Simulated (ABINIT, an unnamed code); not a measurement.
Planning a run of ABINIT 10.8.3 on CsPbF3 (Pm-3m). The input:

```
acell 3*1.0 Angstrom
rprim 
  4.774800000000 0.000000000000 0.000000000000
  0.000000000000 4.774800000000 0.000000000000
  0.000000000000 0.000000000000 4.774800000000
ntypat 3
znucl 55 82 9
natom 5
typat 1 2 3 3 3
xred 
  0.500000000000 0.500000000000 0.500000000000
  0.000000000000 0.000000000000 0.000000000000
  0.500000000000 0.000000000000 0.000000000000
  0.000000000000 0.500000000000 0.000000000000
  0.000000000000 0.000000000000 0.500000000000
pp_dirpath "pseudos"
pseudos "Cs.upf, Pb.upf, F.upf"
ecut 36
ngkpt 4 4 4
nshiftk 1
shiftk 0.11 0.21 0.31
kptopt 3
chksymbreak 0
istwfk *1
occopt 1
irdwfk 1
optdriver 99
bs_calctype 1
mbpt_sciss 1.674 eV
bs_loband 18
nband 35
bs_exchange_term 1
bs_coulomb_term 21
bs_coupling 0
bs_algorithm 2
bs_freq_mesh 0 10 0.1 eV
zcut 0.15 eV
ecuteps 3
ecutwfn 18
inclvkb 2
mdf_epsinf 3.14
irdden 1
bs_haydock_niter 300
bs_haydock_tol -0.02 0
indata_prefix "in"
outdata_prefix "out"
tmpdata_prefix "tmp"
```

```sh
OMP_NUM_THREADS=1 mpirun -n 4 abinit run.abi > log
```

**Question.** Estimate wall time and host memory on 4 MPI ranks of Arm Neoverse V1, shared host.

It took 9.2 min; on shared hardware allow 4.6 min to 18 min. Peak host memory was 1.9 GiB.

The kernel grows as the square of the matrix size, and full diagonalisation as its cube.

[Paths, hosts, dates, memory and timing lines, banners, echoed tables and standing remarks are left out of the program output.]

[Logs are printed without paths, hosts, clocks, repeated set-up lines and the standing remarks that a program may print on its own settings, such as how far it seeks lower states.]

[Runs of the session that timed out or met a known fault of the program may be left out.]

[Hosts, paths, dates, database ids (printed as entryN), source tags and the programs' standing remarks are cut or masked in the printed files.]

[G0W0 gaps are taken among the corrected bands and points alone; a level outside them can change the order at an edge.]

[Where the unnamed code stands beside ABINIT at settings called matched, ABINIT's density can come from a denser mesh and the files from another edition; pairs whose starting gaps differed by over 0.03 eV were left out, so agreement reads better than it is.]
